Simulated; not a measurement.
# GaP (F-43m): top mode with the field, highest of q along x, y and z against volume, fitted and tested on a withheld row

System: GaP (F-43m), 1 P and 1 Ga in the cell. From the study “Phonons of GaP (F-43m) against volume”.

Method: DFT PBE, scalar-relativistic, plane waves, PAW; PAW set soft_1. Settings shared by all rows: cutoff 420 eV. With the field response the log warns that the k mesh is coarse for the force constants too, so the frequencies are to be taken as unconverged. These are harmonic frequencies at zero temperature: anharmonic shifts, linewidths and thermal expansion are left out. Only the zone centre was solved, so an instability at another wavevector cannot show here.

Each row is one cell with its response, relaxed at fixed volume as far as symmetry leaves anything free; energies are extrapolated to zero smearing, and E0 is that at rest; shape and atoms are relaxed in each cell where symmetry leaves them free.

Computed values, one withheld:

| volume (Å³/atom) | top mode with the field, highest of q along x, y and z (cm⁻¹) |
| --- | --- |
| 18.784 | 422.40 |
| 19.201 | 413.09 |
| 19.619 | 404.14 |
| 20.036 | 395.51 |
| 20.454 | ? |
| 20.662 | 383.11 |
| 20.871 | 379.11 |
| 21.288 | 371.28 |
| 21.706 | 363.67 |
| 22.123 | 356.25 |

Choose a law, fit it, and give the withheld top mode with the field, highest of q along x, y and z (volume = 20.454 Å³/atom).

**Law.** A mode with a constant Grüneisen parameter γ obeys ln ω = const − γ ln V, a straight line in u = ln(V/20.662). In symbols, ln ω = c0 + c1 u, with top mode with the field, highest of q along x, y and z in cm⁻¹.

**Fit.** Least squares on 9 rows: the means are -0.0104071 for u and 5.95851 for ln ω; the sums about the means are Sxx = 0.0252028 and Sxy = -0.0262105. So c1 = Sxy/Sxx = -1.04 and c0 = 5.95851 − c1 × (-0.0104071) = 5.94769.

| volume (Å³/atom) | u | ln ω | computed | fit | computed − fit |
| --- | --- | --- | --- | --- | --- |
| 18.784 | -0.095291 | 6.0460 | 422.40 | 422.755 | -0.355 |
| 19.201 | -0.073334 | 6.0237 | 413.09 | 413.211 | -0.121 |
| 19.619 | -0.051798 | 6.0018 | 404.14 | 404.059 | 0.081 |
| 20.036 | -0.030766 | 5.9802 | 395.51 | 395.316 | 0.194 |
| 20.662 | 0 | 5.9483 | 383.11 | 382.868 | 0.242 |
| 20.871 | 0.010064 | 5.9378 | 379.11 | 378.881 | 0.229 |
| 21.288 | 0.029847 | 5.9170 | 371.28 | 371.166 | 0.114 |
| 21.706 | 0.049292 | 5.8962 | 363.67 | 363.735 | -0.065 |
| 22.123 | 0.068322 | 5.8756 | 356.25 | 356.607 | -0.357 |

The slope gives γ = −c1 = 1.04: the frequency falls as the cell expands.

**Prediction.** At volume = 20.454 Å³/atom, u = -0.010118, the fit gives ln ω = 5.9582, so the law predicts 386.918 cm⁻¹. The computed value is 387.17 cm⁻¹, 0.252 above the prediction (0.1 % of it). The row lies between fitted rows, so this is an interpolation.

Measured cost of this study's runs, whether or not they are used above (PBE, GaP, 2 atoms, cutoff 420 eV), all on 4 threads of Intel Xeon at 2.70GHz, shared host:

| run | k-mesh | runs | wall time |
| --- | --- | --- | --- |
| cell relaxation | 8×8×8 | 1 | 4.2 s |
| cell relaxation | 12×12×12 | 1 | 2.9 s |
| DFPT phonons and Raman tensors | 12×12×12 | 1 | 2.2 min |
| SCF | 12×12×12 | 9 | 1.2 to 1.7 s each |
| DFPT phonons | 12×12×12 | 9 | 38 to 49 s each |

[Hosts, paths, dates, database ids (printed as entryN), source tags and the programs' standing remarks are cut or masked in the printed files.]
